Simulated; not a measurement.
**Ac2O3: doping and the phonons**

Wanted: phonon shifts of Ac2O3 against carrier density.

Program: an electronic-structure code. Level of theory: DFT PBEsol, scalar-relativistic, plane waves, PAW. Results are calculated unless marked as measured.

The database entry behind the starting cell is an old determination (1949), so it need not match the best structure at ambient conditions.

## Step 1: The starting structure

It takes space group P-3m1 (No. 164, trigonal). Conventional cell: a = 4.080 Å, b = 4.080 Å, c = 6.300 Å, α = 90.00°, β = 90.00°, γ = 120.00°. Ac has 7 O at 2.49 to 2.78 Å nearest. Nearest to O lie 6 Ac at 2.78 Å. O has 4 Ac at 2.49 to 2.50 Å nearest. Farther neighbours and most contacts between anions are not listed.

Structure file:

```cif
data_structure
_symmetry_space_group_name_H-M 'P-3m1'
_symmetry_Int_Tables_number 164
_cell_length_a 4.0800
_cell_length_b 4.0800
_cell_length_c 6.3000
_cell_angle_alpha 90.000
_cell_angle_beta 90.000
_cell_angle_gamma 120.000
_cell_volume 90.82
loop_
_atom_site_label
_atom_site_type_symbol
_atom_site_symmetry_multiplicity
_atom_site_Wyckoff_symbol
_atom_site_fract_x
_atom_site_fract_y
_atom_site_fract_z
_atom_site_occupancy
Ac1 Ac 2 d 0.33333 0.66667 0.23500 1
O1 O 1 a 0.00000 0.00000 0.00000 1
O2 O 2 d 0.33333 0.66667 0.63000 1
```

## Step 2: Run at the given cell

The cell keeps its given size, so that the results do not carry the functional's error in volume. The ions relax in it.

Input file input.yaml:

```yaml
crystal:
  lattice:
    - [4.08, 0.0, 0.0]
    - [-2.04, 3.533384, 0.0]
    - [0.0, 0.0, 6.3]
  atoms:
    - { symbol: Ac, position: [0.333333, 0.666667, 0.235] }
    - { symbol: Ac, position: [0.666667, 0.333333, 0.765] }
    - { symbol: O, position: [0.0, 0.0, 0.0] }
    - { symbol: O, position: [0.333333, 0.666667, 0.63] }
    - { symbol: O, position: [0.666667, 0.333333, 0.37] }
kpoints:
  mp_grid: { grid: [6, 6, 4] }
hamiltonian:
  xc: pbesol
scf:
  occupations: { method: gaussian, width: 0.02 }
output:
  forces: true
  stress: true
  eigenvalues: true
  populations: true
relax:
  adjacent_minimum: "off"
  f_tol: 0.001
  max_steps: 60
```

Run with:

```sh
$ dft run input.yaml --threads 4 --pin off --max-ram 9216MiB --backend cpu --events-out ev --progress --plain --runs-dir out
```

Numbers of over 12 decimals in the logs are rounded to 6 here.

Output:

```text
Warning: the atoms were moved onto the symmetric positions of the space group found under crystal.symmetry.tolerance 1.0e-5 (fractional; no operation is sought that the atoms, as they stand in a round, miss by more than twice it, and no atom is moved by as much as it), and the run uses the moved positions. Before a round's move an operation carried an atom to 4.08e-6 Å from where it should land, the largest such dist [...]
Warning: output.stress: scf.convergence.dr2_threshold = 1e-9 eV (the default of a walk held to its f_tol) is looser than the 5e-10 eV advised for a printed stress (1e-10 eV for each atom of the cell: 5). What an SCF threshold leaves in a stress goes as its square root, and in the free energy as the threshold itself, and one threshold admits the most on a small cell: [figures from the program's tests cut] Every solve  [...]
Ac: projections on atomic orbitals take those of the free atom [Xe 4f14] 5d10 5f0 6s2 6p6 6d1 7s2, of charge +0.00 (hamiltonian.pseudopotentials.projection_atoms); the dataset's partial waves leave at most 8.6e-6 of an orbital's norm unspanned inside its sphere
Engine: dft, aarch64-unknown-linux-gnu
Pseudopotentials: kind: paw
Pseudopotential: Ac, paw, valence charge 21, recommended cutoff 590 eV (normal), Ac.paw
Pseudopotential: O, paw, valence charge 6, recommended cutoff 420 eV (normal), O.paw
Functional definition: PBEsol
  exchange = pbesol_x
  correlation = pbesol_c
Crystal: 5 atoms, lattice volume = 90.822 Å³
Basis set: ecut = 590 eV, 2917 PW (Γ), exchange–correlation on 80×80×120 points (8 copies of the dense FFT grid, shifted against one another)
Bands: 36, of which v1, the nominal top of the filled ones, is band 30 counted from 1 (29 counted from 0)
Symmetry: 12 space group operations
Space group: P-3m1 (ITA 164), of the structure as read, at distance tolerance 4.5e-5 Å
k-points: 24 of 144
Non-local potential: Ac, projectors of the file, l = 0: 3, l = 1: 3, l = 2: 3, l = 3: 3
Non-local potential: O, projectors of the file, l = 0: 2, l = 1: 2, l = 2: 1
PAW form: soft (Blöchl's): semilocal exchange-correlation on the pseudo side does not see the compensation charge
PAW frozen core: Ac, regenerated for the run's functional, and the local potential with it (the file was generated under x = pbe(κ = 0.804, μ = 0.219515), c = pbe(β = 0.066725))
PAW frozen core: O, regenerated for the run's functional, and the local potential with it (the file was generated under x = pbe(κ = 0.804, μ = 0.219515), c = pbe(β = 0.066725))
PAW one-centre angular grid: Ac, 590 points (default); XC on 64 Gauss nodes
PAW one-centre angular grid: O, 110 points (default); XC on 64 Gauss nodes
Initial density: superposition of atomic densities (chi_scale 0.1, normalization cell, long waves kept (reshape's long-wave potential 0.07 eV rms))
Initial wavefunctions: pseudopotential atomic-orbital guess
Functional: x = pbesol(κ = 0.804, μ = 0.123457), c = pbesol(β = 0.046)
SCF iter   1: F=—  HF=-33410.505655 eV  |F-HF|=—  |Δ(HF+E_count)|=         —  Δρ=1.01e-1  dr2=9.33e0  ethr=3.10e-3  ⟨swp⟩=15.8  Hψ=5469  notcnv=0
preconditioner: auto → Resta (q_TF=auto, 2.546 Å⁻¹)  ε∞=4.6  [insulator: Δε(μ)=2.071 eV  Ē_g=12.335 eV  σ=0.020 eV  W_gap=1.00  n_scr=22 (ndim 8)  ℏωp=23.4 eV  f_vac=0.000  D(μ)=0.00/eV (n_scr^D=0)  ε∞_Penn≈4.6]
SCF iter   2: F=—  HF=-33408.713686 eV  |F-HF|=—  |Δ(HF+E_count)|=    1.79e0  Δρ=4.08e-2  dr2=1.82e0  ethr=3.10e-3  ⟨swp⟩=4.7  Hψ=2016  notcnv=0  defer=39
SCF iter   3: F=—  HF=-33408.380922 eV  |F-HF|=—  |Δ(HF+E_count)|=   3.33e-1  Δρ=1.84e-2  dr2=4.88e-1  ethr=3.03e-3  ⟨swp⟩=2.2  Hψ=1215  notcnv=0  defer=39
SCF iter   4: F=—  HF=-33408.260113 eV  |F-HF|=—  |Δ(HF+E_count)|=   1.21e-1  Δρ=5.92e-3  dr2=4.73e-2  ethr=8.13e-4  ⟨swp⟩=4.0  Hψ=1463  notcnv=0  defer=39
SCF iter   5: F=—  HF=-33408.259627 eV  |F-HF|=—  |Δ(HF+E_count)|=   4.86e-4  Δρ=4.65e-3  dr2=1.93e-2  ethr=7.88e-5  ⟨swp⟩=3.5  Hψ=1505  notcnv=0  defer=38
SCF iter   6: F=—  HF=-33408.258141 eV  |F-HF|=—  |Δ(HF+E_count)|=   1.49e-3  Δρ=1.13e-3  dr2=1.09e-3  ethr=3.22e-5  ⟨swp⟩=2.7  Hψ=1484  notcnv=0  defer=38
SCF iter   7: F=—  HF=-33408.259048 eV  |F-HF|=—  |Δ(HF+E_count)|=   9.07e-4  Δρ=2.32e-4  dr2=6.29e-5  ethr=1.81e-6  ⟨swp⟩=2.0  Hψ=1186  notcnv=0  defer=38
SCF iter   8: F=—  HF=-33408.259117 eV  |F-HF|=—  |Δ(HF+E_count)|=   6.94e-5  Δρ=7.11e-5  dr2=4.64e-6  ethr=1.05e-7  ⟨swp⟩=2.0  Hψ=1271  notcnv=0  defer=38
SCF iter   9: F=—  HF=-33408.259122 eV  |F-HF|=—  |Δ(HF+E_count)|=   4.99e-6  Δρ=1.65e-5  dr2=2.31e-7  ethr=7.74e-9  ⟨swp⟩=2.3  Hψ=1384  notcnv=0  defer=38
SCF iter  10: F=-33408.259122 eV  HF=-33408.259122 eV  |F-HF|=5.60e-10  |Δ(HF+E_count)|=   7.13e-8  Δρ=3.05e-6  dr2=6.08e-9  ethr=1.67e-10  ⟨swp⟩=17.0  Hψ=5575  notcnv=0
SCF 1 converged in 10 iterations: F = -33408.259122 eV  dr2 = 6.08e-9
  greatest PAW one-centre occupation: 0.994 electrons in one spin orbital (limit 2), on the Ac atom at site 1 (counted from 0), in its partial waves of l = 2
relax step   1: F+E_penalty+E_count = -33408.25912213 eV  Δ(F+E_penalty+E_count) = +0.000e0 eV  max|allowed force component| = 1.742e0 eV/Å  Δτ_max = 0.0000 Å  (10 SCF iters, dr2 threshold 1.00e-7 eV, accepted)
Initial density: handed on by an earlier stage of this run
Initial wavefunctions: those handed on with the density
iter 1 solved again at ethr=2.46e-3 eV; its pass at ethr=3.10e-3 eV (dr2=1.48e0 eV) is discarded
SCF iter   1: F=—  HF=-33408.466988 eV  |F-HF|=—  |Δ(HF+E_count)|=         —  Δρ=3.09e-2  dr2=1.53e0  ethr=2.46e-3  ⟨swp⟩=1.0  Hψ=5119  notcnv=0
preconditioner: auto → Resta (q_TF=auto, 2.546 Å⁻¹)  ε∞=4.1  [insulator: Δε(μ)=2.004 eV  Ē_g=13.280 eV  σ=0.020 eV  W_gap=1.00  n_scr=22 (ndim 8)  ℏωp=23.4 eV  f_vac=0.028  D(μ)=0.00/eV (n_scr^D=0)  ε∞_Penn≈4.1]
SCF iter   2: F=—  HF=-33408.141214 eV  |F-HF|=—  |Δ(HF+E_count)|=   3.26e-1  Δρ=1.55e-2  dr2=2.18e-1  ethr=2.46e-3  ⟨swp⟩=3.4  Hψ=1424  notcnv=0  defer=4
SCF iter   3: F=—  HF=-33408.093355 eV  |F-HF|=—  |Δ(HF+E_count)|=   4.79e-2  Δρ=8.77e-3  dr2=7.29e-2  ethr=3.64e-4  ⟨swp⟩=3.1  Hψ=1628  notcnv=0  defer=38
SCF iter   4: F=—  HF=-33408.080260 eV  |F-HF|=—  |Δ(HF+E_count)|=   1.31e-2  Δρ=2.14e-3  dr2=2.72e-3  ethr=1.21e-4  ⟨swp⟩=3.4  Hψ=1383  notcnv=0  defer=38
SCF iter   5: F=—  HF=-33408.080297 eV  |F-HF|=—  |Δ(HF+E_count)|=   3.66e-5  Δρ=8.80e-4  dr2=5.87e-4  ethr=4.53e-6  ⟨swp⟩=3.5  Hψ=1892  notcnv=0  defer=35
SCF iter   6: F=—  HF=-33408.080352 eV  |F-HF|=—  |Δ(HF+E_count)|=   5.55e-5  Δρ=3.00e-4  dr2=1.00e-4  ethr=1.67e-7  ⟨swp⟩=13.8  Hψ=5374  notcnv=0
SCF iter   7: F=-33408.080410 eV  HF=-33408.080405 eV  |F-HF|=5.15e-6  |Δ(HF+E_count)|=   5.26e-5  Δρ=6.84e-5  dr2=5.76e-6  ethr=1.67e-7  ⟨swp⟩=6.2  Hψ=3883  notcnv=0
SCF 2 converged in 7 iterations: F = -33408.080410 eV  dr2 = 5.76e-6
relax step   2: F+E_penalty+E_count = -33408.08041011 eV  Δ(F+E_penalty+E_count) = +1.787e-1 eV  max|allowed force component| = 2.890e0 eV/Å  Δτ_max = 0.1950 Å  (7 SCF iters, dr2 threshold 1.00e-4 eV, rejected (line search))
iter 1 solved again at ethr=9.90e-4 eV; its pass at ethr=3.10e-3 eV (dr2=5.94e-1 eV) is discarded
SCF iter   1: F=—  HF=-33408.592114 eV  |F-HF|=—  |Δ(HF+E_count)|=         —  Δρ=1.98e-2  dr2=5.97e-1  ethr=9.90e-4  ⟨swp⟩=1.0  Hψ=4681  notcnv=0  defer=14
preconditioner: auto → Resta (q_TF=auto, 2.546 Å⁻¹)  ε∞=4.2  [insulator: Δε(μ)=3.307 eV  Ē_g=13.014 eV  σ=0.020 eV  W_gap=1.00  n_scr=22 (ndim 8)  ℏωp=23.4 eV  f_vac=0.048  D(μ)=0.00/eV (n_scr^D=0)  ε∞_Penn≈4.2]
SCF iter   2: F=—  HF=-33408.471872 eV  |F-HF|=—  |Δ(HF+E_count)|=   1.20e-1  Δρ=9.40e-3  dr2=7.05e-2  ethr=9.90e-4  ⟨swp⟩=3.0  Hψ=1322  notcnv=0  defer=14
SCF iter   3: F=—  HF=-33408.456039 eV  |F-HF|=—  |Δ(HF+E_count)|=   1.58e-2  Δρ=4.46e-3  dr2=1.92e-2  ethr=1.17e-4  ⟨swp⟩=3.1  Hψ=1572  notcnv=0  defer=35
SCF iter   4: F=—  HF=-33408.452712 eV  |F-HF|=—  |Δ(HF+E_count)|=   3.33e-3  Δρ=1.14e-3  dr2=5.90e-4  ethr=3.20e-5  ⟨swp⟩=3.1  Hψ=1361  notcnv=0  defer=35
SCF iter   5: F=—  HF=-33408.452832 eV  |F-HF|=—  |Δ(HF+E_count)|=   1.20e-4  Δρ=4.70e-4  dr2=1.54e-4  ethr=9.84e-7  ⟨swp⟩=2.7  Hψ=1445  notcnv=0  defer=35
SCF iter   6: F=—  HF=-33408.452893 eV  |F-HF|=—  |Δ(HF+E_count)|=   6.13e-5  Δρ=1.48e-4  dr2=2.33e-5  ethr=2.57e-7  ⟨swp⟩=2.0  Hψ=1163  notcnv=0  defer=35
SCF iter   7: F=—  HF=-33408.452931 eV  |F-HF|=—  |Δ(HF+E_count)|=   3.72e-5  Δρ=3.27e-5  dr2=1.48e-6  ethr=3.88e-8  ⟨swp⟩=2.0  Hψ=1236  notcnv=0  defer=35
SCF iter   8: F=-33408.452932 eV  HF=-33408.452932 eV  |F-HF|=4.07e-8  |Δ(HF+E_count)|=   1.57e-6  Δρ=7.64e-6  dr2=7.99e-8  ethr=1.67e-10  ⟨swp⟩=13.2  Hψ=4973  notcnv=0
SCF 3 converged in 8 iterations: F = -33408.452932 eV  dr2 = 7.99e-8
relax step   3: F+E_penalty+E_count = -33408.45293219 eV  Δ(F+E_penalty+E_count) = -1.938e-1 eV  max|allowed force component| = 1.648e-1 eV/Å  Δτ_max = 0.0805 Å  (8 SCF iters, dr2 threshold 1.00e-7 eV, accepted)
[...]
relax step   4: F+E_penalty+E_count = -33408.45530701 eV  Δ(F+E_penalty+E_count) = -2.375e-3 eV  max|allowed force component| = 1.338e-1 eV/Å  Δτ_max = 0.0052 Å  (4 SCF iters, dr2 threshold 1.70e-6 eV, accepted)
[...]
relax step   5: F+E_penalty+E_count = -33408.45880978 eV  Δ(F+E_penalty+E_count) = -3.503e-3 eV  max|allowed force component| = 7.984e-3 eV/Å  Δτ_max = 0.0197 Å  (6 SCF iters, dr2 threshold 1.12e-6 eV, accepted)
[...]
relax step   6: F+E_penalty+E_count = -33408.45881902 eV  Δ(F+E_penalty+E_count) = -9.240e-6 eV  max|allowed force component| = 5.027e-4 eV/Å  Δτ_max = 0.0012 Å  (5 SCF iters, dr2 threshold 3.98e-9 eV, accepted)
iter 1 solved again at ethr=3.16e-12 eV; its pass at ethr=3.10e-3 eV (dr2=1.90e-9 eV) is discarded
SCF iter   1: F=—  HF=-33408.458815 eV  |F-HF|=—  |Δ(HF+E_count)|=         —  Δρ=1.45e-6  dr2=1.90e-9  ethr=3.16e-12  ⟨swp⟩=2.1  Hψ=2584  notcnv=0
SCF iter   2: F=-33408.458819 eV  HF=-33408.458819 eV  |F-HF|=6.77e-10  |Δ(HF+E_count)|=   4.08e-6  Δρ=8.45e-7  dr2=9.41e-10  ethr=1.67e-12  ⟨swp⟩=3.0  Hψ=3387  notcnv=0
SCF 7 converged in 2 iterations: F = -33408.458819 eV  dr2 = 9.41e-10
relax step   7: F+E_penalty+E_count = -33408.45881903 eV  Δ(F+E_penalty+E_count) = -2.256e-10 eV  max|allowed force component| = 5.133e-4 eV/Å  Δτ_max = 0.0000 Å  (2 SCF iters, accepted)
SCF converged after 2 iterations
Free energy (F): -33408.458819 eV
Harris-Foulkes:  -33408.458819 eV  (|F-HF|=6.77e-10)
Internal energy: -33408.458819 eV  (E = F + TS)
E sigma→0 (E₀):  -33408.458819 eV
Fermi energy:    13.533876 eV
--- Per-component energies (eV) ---
  E_band       = -1094.887498
  E_kinetic    = 1323.393000
  E_local      = -7016.407364  (includes V_loc(G=0)·N_el)
  E_nonlocal   = 1414.504342
  E_hartree    = 2449.104284
  E_xc         = -1450.423567
  E_vxc        = -733.727186  (∫ρ·V_xc dr)
  E_paw        = -23414.367600  (= ΣΔE_a)
  E_vpaw       = -980.861698  (= ΣTr[D̂ρ^β])
  E_aug_tail   = 0.002121  (compensation charges beyond the density's cutoff)
  E_ewald      = -6714.845517
  E_core_change = 0.581482  (= ΣΔE_core)
  E_smearing   = -0.000000  (= −TS)
  E_closure    = -0.000000  (closes the sum)
  Σ components = -33408.458819   (vs F -33408.458819, Δ=0.00e0)
--- Forces (eV/Å), atoms counted from 1 ---
  atom   1  Ac    -0.00000000     0.00000000     0.00051330
  atom   2  Ac     0.00000000    -0.00000000    -0.00051330
  atom   3  O      0.00000000    -0.00000000     0.00000000
  atom   4  O      0.00000000     0.00000000    -0.00001657
  atom   5  O      0.00000000    -0.00000000     0.00001657
  max |Σ_I F_I| component: 2.78e-17 eV/Å
--- Stress (GPa, compression-positive) ---
       -2.008768      -0.000000      -0.000000
       -0.000000      -2.008768      -0.000000
       -0.000000      -0.000000      -1.919884
  P = ⅓ Tr σ = -1.9791 GPa (-19.791 kbar)
--- Band table (eV; the first three rows and the last of 24) ---
  k-point 0: bands = [... 26 lower, 9.9313, 11.3255, 11.3255, 11.5506, 15.2585, 16.8404, 16.8404, 17.1398, ... 2 higher]
  k-point 1: bands = [... 26 lower, 10.3347, 11.1699, 11.3904, 11.3904, 15.8587, 17.0055, 17.0055, 17.3248, ... 2 higher]
  k-point 2: bands = [... 26 lower, 10.4784, 10.7959, 11.4612, 11.4612, 16.7087, 17.2030, 17.2030, 17.3645, ... 2 higher]
  k-point 23: bands = [... 26 lower, 11.4628, 11.5577, 11.5577, 11.6004, 16.1548, 17.1997, 17.6903, 17.6903, ... 2 higher]
--- Relaxed structure (7 steps of the walk, 6 accepted, 0 SCFs on fresh bases) ---
  F+E_penalty+E_count = -33408.45881903 eV   max|allowed force component| = 5.133e-4 eV/Å
  atoms:
    - { symbol: Ac, position: [0.333333, 0.666667, 0.245956] }
    - { symbol: Ac, position: [0.666667, 0.333333, 0.754044] }
    - { symbol: O, position: [0, 0, 0] }
    - { symbol: O, position: [0.333333, 0.666667, 0.643632] }
    - { symbol: O, position: [0.666667, 0.333333, 0.356368] }
--- Löwdin populations: 5 sites ---
  site symbol       q [e]
     0     Ac     20.3205
     1     Ac     20.3205
     2      O      6.5194
     3      O      6.3826
     4      O      6.3826
  spilling = 0.001243 (of n_electrons = 60.000000)
```

Run time: 20 s. Hardware: 4 threads of Arm Neoverse V1, shared host; peak memory 0.66 GiB.

The steps of the relaxation:

```csv
step,energy less that of the first step (eV),largest force component (eV/Å)
1,0.0000,1.7420
2,0.1787,2.8903
3,-0.1938,0.1648
4,-0.1962,0.1338
5,-0.1997,0.0080
6,-0.1997,0.0005
7,-0.1997,0.0005
```

Relaxation step 2 was tried and not accepted.

Forces are held to the 12 operations that the run works with; a distortion that breaks them can't arise in this run.

The atoms that moved most (Å):

| atom | dx | dy | dz | length |
| --- | --- | --- | --- | --- |
| O4 | 0.000 | 0.000 | 0.086 | 0.086 |
| O5 | 0.000 | 0.000 | -0.086 | 0.086 |
| Ac1 | 0.000 | 0.000 | 0.069 | 0.069 |
| Ac2 | 0.000 | 0.000 | -0.069 | 0.069 |

The relaxed structure:

```xyz
5
Lattice="4.0800 0.0000 0.0000 -2.0400 3.5334 0.0000 0.0000 0.0000 6.3000" Properties=species:S:1:pos:R:3 pbc="T T T"
Ac    0.0000    2.3556    1.5495
Ac    2.0400    1.1778    4.7505
O     0.0000    0.0000    0.0000
O     0.0000    2.3556    4.0549
O     2.0400    1.1778    2.2451
```

Numbers from this step:

```yaml
free_energy: -33408.4588 eV
pressure: -1.979 GPa
energy_per_atom: -6681.6918 eV
volume_per_atom: 18.16 Å³/atom
vbm_k: 0, -0.5, -0.5
cbm_k: 0, 0, 0
gap_on_the_ground_state_mesh: 3.449 eV
direct_gap_on_the_ground_state_mesh: 3.708 eV
```

The relaxation ends 40 meV an atom lower, with a largest force component of 5.1e-4 eV/Å.

## Step 3: Ground state, charge -0.2 e/cell

A self-consistent run at this geometry gives its density, potential and energy.

Input file input.yaml:

```yaml
crystal:
  lattice:
    - [4.0800002036, 0.0, 0.0]
    - [-2.0400001018, 3.5333838237, 0.0]
    - [0.0, 0.0, 6.3]
  atoms:
    - { symbol: Ac, position: [0.3333333333, 0.6666666667, 0.2459560905] }
    - { symbol: Ac, position: [0.6666666667, 0.3333333333, 0.7540439095] }
    - { symbol: O, position: [0.0, 0.0, 0.0] }
    - { symbol: O, position: [0.3333333333, 0.6666666667, 0.6436315944] }
    - { symbol: O, position: [0.6666666667, 0.3333333333, 0.3563684056] }
total_charge: -0.2
kpoints:
  mp_grid: { grid: [9, 9, 6] }
hamiltonian:
  xc: pbesol
scf:
  occupations: { method: fermi_dirac, width: 0.026 }
  n_extra_bands: 11
output:
  forces: true
  stress: true
  eigenvalues: true
  populations: true
```

Output:

```text
[...]
Crystal: 5 atoms, lattice volume = 90.822 Å³
Basis set: ecut = 590 eV, 2917 PW (Γ), exchange–correlation on 80×80×120 points (8 copies of the dense FFT grid, shifted against one another)
Bands: 42, of which v1, the nominal top of the filled ones, is band 30 counted from 1 (29 counted from 0)
Symmetry: 12 space group operations
[...]
k-points: 62 of 486
[...]
SCF iter   1: F=—  HF=-33407.288302 eV  |F-HF|=—  |Δ(HF+E_count)|=         —  Δρ=1.01e-1  dr2=8.67e0  ethr=3.10e-3  ⟨swp⟩=12.7  Hψ=16554  notcnv=0  defer=18
[...]
SCF iter  11: F=-33405.334124 eV  HF=-33405.334124 eV  |F-HF|=1.07e-8  |Δ(HF+E_count)|=   1.37e-7  Δρ=5.15e-6  dr2=2.92e-8  ethr=1.66e-10  ⟨swp⟩=19.8  Hψ=19258  notcnv=0
SCF 1 converged in 11 iterations: F = -33405.334124 eV  dr2 = 2.92e-8
[...]
SCF converged after 11 iterations
Free energy (F): -33405.334124 eV
[...]
Internal energy: -33405.329852 eV  (E = F + TS)
E sigma→0 (E₀):  -33405.331988 eV
Entropy (-TS):   -0.004272 eV (-0.854 meV/atom)
Fermi energy:    15.662804 eV
[...]
--- Forces (eV/Å), atoms counted from 1 ---
  atom   1  Ac     0.00000000    -0.00000000     0.09851252
  atom   2  Ac    -0.00000000     0.00000000    -0.09851252
  atom   3  O      0.00000000    -0.00000000     0.00000000
  atom   4  O     -0.00000000    -0.00000000     0.01909113
  atom   5  O      0.00000000     0.00000000    -0.01909113
  max |Σ_I F_I| component: 1.85e-17 eV/Å
--- Stress (GPa, compression-positive) ---
       -3.711953       0.000000      -0.000000
       -0.000000      -3.711953      -0.000000
       -0.000000      -0.000000      -3.969761
  P = ⅓ Tr σ = -3.7979 GPa (-37.979 kbar)
--- Band table (eV; the first three rows and the last of 62) ---
  k-point 0: bands = [... 26 lower, 9.8870, 11.2647, 11.2647, 11.5003, 15.1448, 16.7732, 16.7732, 17.0485, ... 8 higher]
  k-point 1: bands = [... 26 lower, 10.1748, 11.2963, 11.2963, 11.3035, 15.4410, 16.8526, 16.8526, 17.1069, ... 8 higher]
  k-point 2: bands = [... 26 lower, 10.3674, 10.9237, 11.3641, 11.3641, 16.0837, 17.0310, 17.0310, 17.4614, ... 8 higher]
  k-point 61: bands = [... 26 lower, 11.4008, 11.4942, 11.4942, 11.5770, 16.0537, 17.1262, 17.6224, 17.6224, ... 8 higher]
--- Löwdin populations: 5 sites ---
  site symbol       q [e]
     0     Ac     20.4094
     1     Ac     20.4094
     2      O      6.5255
     3      O      6.3893
     4      O      6.3893
  spilling = 0.001282 (of n_electrons = 60.200000)
```

Wall time 12 s (4 threads); peak memory 0.77 GiB.

In the SCF lines HF is the Harris–Foulkes energy and dr2 the Hartree energy of the density residual, in eV; the loop may stop once dr2 is under the threshold and the program's other checks hold. Hψ counts applications of the Hamiltonian.

This step gave:

| Item | Value |
| --- | --- |
| free energy | -33405.3341 eV |
| energy at zero smearing | -33405.3320 eV |
| smearing term TS | 0.004272 eV |
| energy per atom | -6681.0664 eV |

Force by atom:

```
atom  x (eV/Å)  y (eV/Å)  z (eV/Å)    size
 Ac1    0.0000    0.0000    0.0985  0.0985
 Ac2    0.0000    0.0000   -0.0985  0.0985
  O3    0.0000    0.0000    0.0000  0.0000
  O4    0.0000    0.0000    0.0191  0.0191
  O5    0.0000    0.0000   -0.0191  0.0191
```

(Part 1 of 2 ends here.)

[Launcher and loader lines and one remark on files are left out of these logs.]

[Logs are printed without paths, hosts, clocks, repeated set-up lines and the standing remarks that a program may print on its own settings, such as how far it seeks lower states.]

[Hosts, paths, dates, database ids (printed as entryN), source tags and the programs' standing remarks are cut or masked in the printed files.]
